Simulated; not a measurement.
# S_Cd (0) in a 54-atom cell of CdS (F-43m), part 2 of 2

How does the lattice of CdS (F-43m) respond to S_Cd at charge 0, and which states lie at the filling edge? The model is a cell of 54 host atoms with 1 Cd taken out and 1 S put in.

Plane-wave PAW DFT, r2SCAN; relaxation and single points of a defect supercell.

So far: The structure; Relaxation, r2SCAN.

## (2) Relaxation, r2SCAN (continued)

Level of this step: plane-wave PAW DFT, r2SCAN; relaxation of all atoms of a defect supercell; PAW set soft_1.

The steps of the relaxation:

```tsv
step	energy less that of the first step (eV)	largest force component (eV/Å)
1	0.0000	2.0078
2	-0.8769	1.4878
3	-1.2647	0.6575
4	-1.4222	0.3021
5	-1.4869	0.1429
6	-1.4799	0.6222
7	-1.5126	0.1269
8	-1.5171	0.0459
9	-1.5014	0.1571
10	-1.5192	0.0146
```

Relaxation steps 6, 9 were tried and not accepted.

The atoms that moved most (Å, from the sites as typed, ahead of the random displacement):

```tsv
atom	dx	dy	dz	length
S47	0.501	-0.336	0.520	0.797
S28	0.145	-0.195	0.133	0.277
Cd35	0.113	-0.134	-0.155	0.234
Cd51	-0.138	-0.138	0.115	0.227
Cd53	0.120	0.068	0.117	0.181
S22	0.078	0.076	0.081	0.136
Cd41	0.068	0.028	0.072	0.103
Cd9	-0.024	0.059	-0.069	0.094
```

The largest force component ends at 0.0146 eV/Å, within the tolerance of 0.02 eV/Å. The energy fell by 1.52 eV, counted from the randomly displaced start.

Neighbours of S47 at the end:

```tsv
atom	distance (Å)
S28	2.044
S40	2.867
S24	2.869
S22	2.889
Cd53	3.624
Cd51	3.787
Cd35	3.802
Cd11	4.080
Cd43	4.096
```

Among the atoms that came to bonding distance: S28–S47 2.04 Å (from 2.55).

## (3) Single point

The relaxed structure is kept and the sampling changed to a 2×2×2 shifted mesh. This run also reports how far each state near the gap is spread, and the spin density at the nuclei.

The sampling is now a 2×2×2 shifted mesh.

Contents of q0_M2.point/input.yaml:

```yaml
crystal:
  checkpoint: "../q0_M2.relax.run"
  host: checkpoint
basis:
  ecutwfc: 500
  xc_grid: 2
hamiltonian:
  xc: r2scan
  pseudopotentials: { kind: paw, paw: { folder: soft_1 } }
kpoints:
  mp_grid: { grid: [2, 2, 2], shift: [0.5, 0.5, 0.5] }
magnetization:
  spin_polarized: true
  initial_magnetization: 2
  spin_locking: { lock_magnetization: hard }
scf:
  occupations: { method: fermi_dirac, width: 0.01 }
  max_iter: 100
output:
  forces: true
  eigenvalues: true
  charged_corrections:
    epsilon: 6.49
    static_epsilon: 10.34
    defect_position: [0.666667, 0.333333, 0.666667]
  eigenstates: { localisation: true }
  populations: true
  efg: {}
  band_densities: [{ bands: [v1, v1] }, { bands: [c1, c1] }]
  write_density: true
  write_potential: true
  volumetric_format: npy
  elf: true
checkpoint:
  read: "../q0_M2.relax.run"
  write: "../q0_M2.point.run"
  compress: false
  write_wavefunctions: false
  write_every: 100000
```

The run is started by

```bash
$ dft run input.yaml --threads 5 --pin off --max-ram 37683MiB --backend cuda --events-out ev --progress --plain --runs-dir out
```

Numbers of over 12 decimals in the logs are rounded to 6 here.

The log of the run:

```text
[...]
crystal.checkpoint: the structure is that of <dir>, a `relax` run, at its step 10: its result, under r2scan at a charge of 0 e; 54 atoms read, 0 with a starting moment; crystal.structure_sha256 for this input is
Cd: output.efg is read without spin–orbit coupling, which moves field gradients at and beside such atoms by some per cent and up to a factor of two; PAW files take it under magnetization.noncollinear and magnetization.spin_orbit
[...]
concurrent solve slots: 4 of 5 are kept, ahead of what memory takes: no pass of the eigensolver takes more rounds on 4
[...]
GPU FFT provider: cuFFT
GPU libraries: cuBLAS 13.8.2, cuFFT 12.4.0, cuSOLVER 12.3.4
Crystal: 54 atoms, lattice volume = 1371.338 Å³
Basis set: ecut = 500 eV, 34717 PW (Γ), exchange–correlation on 192×192×192 points (8 copies of the dense FFT grid, shifted against one another)
Bands: 414, of which v1, the nominal top of the filled ones, is band 344 counted from 1 (343 counted from 0)
Symmetry: 1 space group operations
[...]
k-points: 4 of 8 (time reversal used)
[...]
Stability of the state it starts from, as read at its close in the collinear treatment: not read, because the mixer in use, unlike msr1, does not test its closes by its own steps (another_mixer); its run was given moments
Starting moments: Σ|m| = 2 μB on 54 of 54 sites; this step starts from the density that it was given
[...]
GPU buffer pool allocated for 884736 grid points (all kernels)
[...]
SCF iter  13: F=-240376.500577 eV  HF=-240376.500577 eV  |F-HF|=5.30e-9  |Δ(HF+E_count)|=   6.15e-8  Δρ=3.97e-7 (↑3.93e-7 ↓3.97e-7)  dr2=7.63e-9  dr2_τ=1.06e-10  dr2_m=2.40e-10  M=2.000 μB ∫|m|=2.192 μB  ethr=3.93e-12  ⟨swp⟩=11.0  Hψ=23944  notcnv=0
SCF 1 converged in 13 iterations: F = -240376.500577 eV  dr2 = 7.63e-9
[...]
this state was not tested for a lower state beside it, because the mixer in use, unlike msr1, does not test its closes by its own steps (another_mixer; see scf.mixing.algorithm and scf.lower_state_search)
SCF converged after 13 iterations
Magnetization: 2.0000 μB (345.0000 up, 343.0000 down)
Absolute magnetization: 2.1948 μB (∫|ρ↑−ρ↓|, with the PAW one-centre terms)
[...]
Per-site moments (μB) at R_I (Å): [(-5.204480368143879e-7, 1.045578), (0.0048269, 1.044942), (1.1963877949054608e-5, 1.047845), [... 51 left out ...]
Free energy (F): -240376.500577 eV
[...]
Internal energy: -240376.500577 eV  (E = F + TS)
E sigma→0 (E₀):  -240376.500577 eV
Fermi energy:    7.005430 (↑ 7.454697, ↓ 6.792551) eV
[...]
--- Forces (eV/Å), atoms counted from 1 ---
  atom   1  Cd     0.02687062     0.02838773     0.02718240
  atom   2  S     -0.02168089    -0.02646093    -0.01509460
  [... 8 atoms left out ...]
  atom  11  Cd     0.01483708     0.01040361     0.01435669
  [... 10 atoms left out ...]
  atom  22  S     -0.08853223    -0.05671407    -0.08753290
  [... 1 atom left out ...]
  atom  24  S      0.01170246     0.05458855    -0.04077603
  [... 3 atoms left out ...]
  atom  28  S      0.01693349     0.06364033     0.04388768
  atom  29  Cd     0.00587526     0.04280538     0.03942324
  [... 10 atoms left out ...]
  atom  40  S     -0.03422223     0.05659943     0.01787458
  atom  41  Cd     0.05106670    -0.00335656     0.04945111
  [... 1 atom left out ...]
  atom  43  Cd     0.02017787     0.01398713     0.01650788
  [... 1 atom left out ...]
  atom  45  Cd     0.04392122     0.04563125     0.00548093
  [... 1 atom left out ...]
  atom  47  S      0.02101427    -0.16532604     0.01590018
  [... 7 atoms left out ...]
  max |Σ_I F_I| component: 3.39e-3 eV/Å
--- PAW observables at the nuclei: V_zz in 10²¹ V/m², potentials from the cell's mean, atoms counted from 1 ---
  [... 20 lines on atoms farther from the defect left out ...]
  atom  11  Cd V_zz =    -3.901841   η = 0.5437   by run symmetry: allowed
            electrostatic potential = -7704.060301 V   contact ρ = 1092708.463417 e/Å³   contact ρ_s (e/Å³): all electrons -0.262333, valence -0.253747
  [... 20 lines on atoms farther from the defect left out ...]
  atom  22  S  V_zz =    +2.967762   η = 0.3665   by run symmetry: allowed
[...]
atom  24  S  V_zz =    -2.321350   η = 0.7118   by run symmetry: allowed
[...]
atom  28  S  V_zz =   +14.228493   η = 0.0170   by run symmetry: allowed
[...]
atom  29  Cd V_zz =    -3.203781   η = 0.6856   by run symmetry: allowed
[...]
atom  40  S  V_zz =    -2.466565   η = 0.6124   by run symmetry: allowed
[...]
atom  41  Cd V_zz =    +2.225839   η = 0.9672   by run symmetry: allowed
[...]
atom  43  Cd V_zz =    -3.786481   η = 0.5492   by run symmetry: allowed
[...]
atom  45  Cd V_zz =    -3.140552   η = 0.6901   by run symmetry: allowed
[...]
atom  47  S  V_zz =   +16.627162   η = 0.0436   by run symmetry: allowed
[...]
--- Band table (eV; the first three rows and the last of 8) ---
[...]
[... further k-points left out ...]
--- Löwdin populations: 54 sites ---
  site symbol       q [e]    m [muB]
     0     Cd     18.7055     0.0000
     1      S      7.1080     0.0054
  [... 8 atoms left out ...]
    10     Cd     18.7051    -0.0010
  [... 10 atoms left out ...]
    21      S      6.9294     0.2638
  [... 1 atom left out ...]
    23      S      6.9589     0.2115
  [... 3 atoms left out ...]
    27      S      6.4896     0.1607
    28     Cd     18.7059    -0.0007
  [... 10 atoms left out ...]
    39      S      6.9628     0.2024
    40     Cd     18.7079     0.0048
  [... 1 atom left out ...]
    42     Cd     18.7050    -0.0010
  [... 1 atom left out ...]
    44     Cd     18.7058    -0.0008
  [... 1 atom left out ...]
    46      S      5.8662     0.9944
  [... 7 atoms left out ...]
  spilling = 0.007177 (of n_electrons = 688.000000)
--- Band densities, each state counted as filled ---
  window                                       electrons  max residual (eV)  cut levels
  bands: [v1, v1]                    1.000000 + 1.000000             4.2e-4           0
  bands: [c1, c1]                    1.000000 + 1.000000             1.6e-4           0
```

It took 50 s on 1 × NVIDIA H100 80GB HBM3 with 5 threads of AMD EPYC 7R13 (Zen 3), shared host; peak memory 3.8 GiB; 2 min of CPU time.

The column dr2 measures how far the density is from self-consistency, as an energy; F and HF (Harris–Foulkes) agree once it is small.

Under r2SCAN at a 2×2×2 shifted mesh the largest force component on this structure is 0.17 eV/Å, so it isn't at rest in these settings.

From eigenstates.tsv, first k-point; energies on the run's zero. The participation number counts the atoms that a state is spread over, of 54; bands count from 0.

```tsv
spin	band	energy (eV)	occupation	participation	largest share on	share
down	337	5.644	1.00	31.9	S40	0.06
down	338	5.790	1.00	33.1	S22	0.07
down	339	5.820	1.00	35.2	S40	0.06
down	340	6.008	1.00	20.3	S40	0.12
down	341	6.147	1.00	34.4	S22	0.05
down	342	6.162	1.00	25.7	S40	0.10
down	343	7.347	0.00	4.1	S47	0.43
down	344	7.382	0.00	4.5	S47	0.41
down	345	8.259	0.00	51.7	Cd15	0.03
down	346	9.408	0.00	49.3	Cd53	0.04
down	347	9.689	0.00	45.0	Cd21	0.04
up	339	5.778	1.00	36.5	S54	0.05
up	340	5.786	1.00	28.0	S40	0.10
up	341	6.101	1.00	35.8	S48	0.04
up	342	6.105	1.00	35.9	S38	0.05
up	343	6.330	1.00	5.1	S22	0.30
up	344	6.444	1.00	6.2	S47	0.26
up	345	8.239	0.00	51.8	Cd15	0.03
up	346	9.387	0.00	50.5	Cd53	0.04
up	347	9.616	0.00	20.1	S47	0.15
up	348	9.692	0.00	39.1	Cd53	0.06
up	349	9.756	0.00	37.3	S28	0.06
```

Under r2SCAN at the first k-point of a 2×2×2 shifted mesh, the highest filled state is spin up, spread over 6 of 54 atoms, and the lowest empty one, 0.90 eV above it, is spin down, spread over 4 of 54 atoms.

Löwdin populations of the atoms near the centre, and their excess over far atoms of the same element, which can also hold differences between inequivalent host sites (the log counts sites from 0):

```tsv
atom	distance from the centre (Å)	electrons	excess
S47	0.80	5.866	-1.243
S22	2.41	6.929	-0.179
S24	2.55	6.959	-0.150
S40	2.56	6.963	-0.146
S28	2.82	6.490	-0.619
Cd41	4.06	18.708	0.003
Cd45	4.10	18.706	0.001
Cd29	4.10	18.706	0.001
```

The largest moments in the atoms' spheres: S47 0.52, S22 0.19, S24 0.15, S40 0.15, S28 0.09, S34 0.02 μB.

Contact couplings A = (2/3) μ0 ge μB gN μN ρs / (2S h), for each element's most abundant magnetic isotope:

```tsv
atom	isotope	distance from the centre (Å)	contact spin density (e/Å³)	A (MHz)
S22	33S	2.41	1.72	43.8
Cd51	111Cd	4.34	0.517	-36.5
Cd35	111Cd	4.34	0.515	-36.4
S24	33S	2.55	1.35	34.4
S40	33S	2.56	1.28	32.7
S47	33S	0.80	1.28	32.5
Cd53	111Cd	4.33	0.459	-32.4
Cd5	111Cd	4.16	0.377	-26.6
Cd37	111Cd	4.13	0.371	-26.2
Cd41	111Cd	4.06	0.318	-22.4
```

Spin density in the bc plane at fractional x = 0.667, through the centre, with atoms of Cd and S within 0.45 Å of it.

Ten even steps from '0' (-0.02 e/Å³) to '9' (0.29 e/Å³), each cell a mean:
```
00000000000000000000000000000000000
00000000000000000000000000000000000
00000001110000000000000000000000000
00000001111000000000000000000000000
00000000110000000000000000000000000
00000000000011110000000000000000000
00000000000014431000000000000000000
00000000000002984100000000000000000
00000001100122475200000000000000000
00000001110026985200000000000000000
00000000121002454200011100000000000
00000000001000111100011100000000000
00000000000000000000011100000000000
00000000000000000000000000000000000
00000000000000000000000000000000000
00000000000000000000000000000000000
00000000000000000000000000000000000
00000000000000000000000000000000000
00000000000000000000000000000000000
00000000000000000000000000000000000
00000000000000000000000000000000000
00000000000000000000000000000000000
00000000000000000000000000000000000
00000000000000000000000000000000000
```
Columns run along b (12.5 Å), rows up along c (12.5 Å). Atoms in or near the plane, at fractional coordinates: Cd at (0.00, 0.00), Cd at (0.00, 0.33), Cd at (0.01, 0.67), Cd at (0.33, 0.00), Cd at (0.33, 0.34), S at (0.41, 0.65), Cd at (0.66, 0.00), Cd at (0.67, 0.31), Cd at (0.68, 0.67).

ELF in the bc plane at fractional x = 0.667, through the centre, with atoms of Cd and S within 0.45 Å of it. It is the smooth field of the valence electrons, not physical close to the nuclei.

Values, 13 rows by 16 columns, each cell a mean:
```
0.55 0.24 0.60 0.66 0.34 0.52 0.30 0.44 0.73 0.41 0.44 0.44 0.27 0.74 0.58 0.33
0.19 0.14 0.58 0.85 0.76 0.28 0.14 0.37 0.80 0.80 0.43 0.16 0.20 0.72 0.83 0.62
0.18 0.04 0.17 0.52 0.51 0.24 0.09 0.08 0.36 0.46 0.34 0.11 0.04 0.24 0.45 0.41
0.37 0.13 0.13 0.07 0.17 0.67 0.78 0.38 0.07 0.23 0.47 0.31 0.10 0.11 0.17 0.41
0.69 0.26 0.53 0.67 0.30 0.69 0.36 0.63 0.32 0.23 0.49 0.59 0.23 0.56 0.42 0.38
0.23 0.19 0.54 0.84 0.76 0.40 0.75 0.69 0.58 0.70 0.39 0.20 0.20 0.71 0.82 0.55
0.29 0.06 0.22 0.56 0.66 0.42 0.13 0.22 0.30 0.67 0.68 0.20 0.07 0.37 0.65 0.66
0.20 0.07 0.06 0.16 0.29 0.27 0.11 0.04 0.07 0.18 0.23 0.13 0.04 0.07 0.18 0.27
0.67 0.21 0.38 0.31 0.39 0.75 0.30 0.27 0.37 0.25 0.62 0.45 0.20 0.41 0.25 0.54
0.35 0.22 0.61 0.80 0.50 0.29 0.24 0.44 0.80 0.58 0.35 0.46 0.24 0.74 0.74 0.36
0.24 0.09 0.40 0.76 0.79 0.41 0.09 0.28 0.72 0.79 0.50 0.15 0.13 0.55 0.79 0.72
0.17 0.04 0.06 0.21 0.29 0.23 0.07 0.03 0.18 0.28 0.26 0.11 0.03 0.11 0.26 0.29
0.50 0.17 0.23 0.20 0.45 0.60 0.21 0.18 0.19 0.30 0.64 0.33 0.15 0.24 0.21 0.53
```
Columns run along b (12.5 Å), rows up along c (12.5 Å). Atoms in or near the plane, at fractional coordinates: Cd at (0.00, 0.00), Cd at (0.00, 0.33), Cd at (0.01, 0.67), Cd at (0.33, 0.00), Cd at (0.33, 0.34), S at (0.41, 0.65), Cd at (0.66, 0.00), Cd at (0.67, 0.31), Cd at (0.68, 0.67).

Electrostatic potential energy in the bc plane at fractional x = 0.667, through the centre, with atoms of Cd and S within 0.45 Å of it. With pseudopotentials it is smooth inside the atoms' cores, unlike the true potential.

Ten even steps from '0' (-26 eV) to '9' (11 eV), each cell a mean:
```
00258999862001489999841002589999741
32368877787433588877886433588877886
87789975579988899875689887899865789
99999998789999999987789999999987789
99999999999999999999888999999999889
78999999999999999999865679999998766
24799999999755799998631125899998521
00379999999600037999731001589998520
00148999999720002799873101378999852
43358876789973001688888643478877887
98889986468999766787788988889875689
99999998778999999998788999999987789
99999999888999999999989999999999889
89999998755689999999888899999998766
25899998621136899998743468999997421
01489999730002589999621014799998510
00258999873101379999841001489999741
33368877788544588877885211378877886
88789976578988899875688765688865689
99999998778999999987789999999987789
99999999889999999999889999999999889
89999999766789999998766789999998766
35899998521247999998421247999997422
01489999620002699998520013799998410
```
Columns run along b (12.5 Å; values clipped at the 3rd and 97th percentile), rows up along c (12.5 Å). Atoms in or near the plane, at fractional coordinates: Cd at (0.00, 0.00), Cd at (0.00, 0.33), Cd at (0.01, 0.67), Cd at (0.33, 0.00), Cd at (0.33, 0.34), S at (0.41, 0.65), Cd at (0.66, 0.00), Cd at (0.67, 0.31), Cd at (0.68, 0.67).

From the caveats of place-levels on the r2SCAN run of this state at a 2×2×2 shifted mesh, each cut to its opening words:

- charge 0 (2 μB): flagged: stability check not made

## (4) What came out

| Item | Value |
| --- | --- |
| charge | 0 |
| total moment | 2.00 μB, locked in the input |
| energy over the lowest state of this charge, uncorrected | 0.26 eV |
| energy gained in the first finished relaxation of this state as set up | 1.52 eV, from the randomly displaced start |
| largest displacement from the ideal sites | 0.80 Å |
| neighbours of S47 | S 2.04, S 2.87, S 2.87, S 2.89, Cd 3.62, Cd 3.79, Cd 3.80 Å |
| move of S47 off its site | 0.80 Å |
| highest filled state at the first k-point | spin up, spread over 6 of 54 atoms |
| lowest empty state at the first k-point | 0.90 eV above it, spin down, spread over 4 of 54 atoms |
| largest moment in an atom's sphere | 0.52 μB on S47 |

What this shows: At charge 0 the cell relaxes by 1.52 eV from its start (a figure that depends in part on that start) in its first finished relaxation; after the last one (r2SCAN) atoms stand up to 0.80 Å from the ideal sites; at the first k-point the highest filled state is spread over 6 of 54 atoms and the lowest empty one lies 0.90 eV above it. place-levels (r2SCAN) holds charge 0 at 0 μB (lowest) and 2 μB (0.26 eV over the lowest), and puts (+1/0) at 0.43 eV and (0/−1) at 1.32 eV above the valence top, with a gap of 1.54 eV. Another run of this charge, with another spin or start, lies 0.26 eV lower under r2SCAN at a 2×2×2 shifted mesh, so this is not the ground state. The energy fell by 1.519 eV from the randomly displaced start; against the sites as typed, S47 ends farthest off, by 0.80 Å. S47 ends 0.80 Å from where it was put, so the defect's name tells the start alone. Limits: r2SCAN makes the gap too small and tends to spread out bound carriers; spin–orbit coupling, which can matter with heavy atoms, is left out; force components of up to 0.17 eV/Å remain in a run at the final settings.

[Logs are printed without paths, hosts, clocks, repeated set-up lines and the standing remarks that a program may print on its own settings, such as how far it seeks lower states.]

[Hosts, paths, dates, database ids (printed as entryN), source tags and the programs' standing remarks are cut or masked in the printed files.]

[A defect's name tells the site on which it was built; relaxed atoms can leave that site.]

[For some hosts the program warned that the k-mesh of the response run may be too coarse for force constants and the static dielectric constant; such warnings are not shown here.]
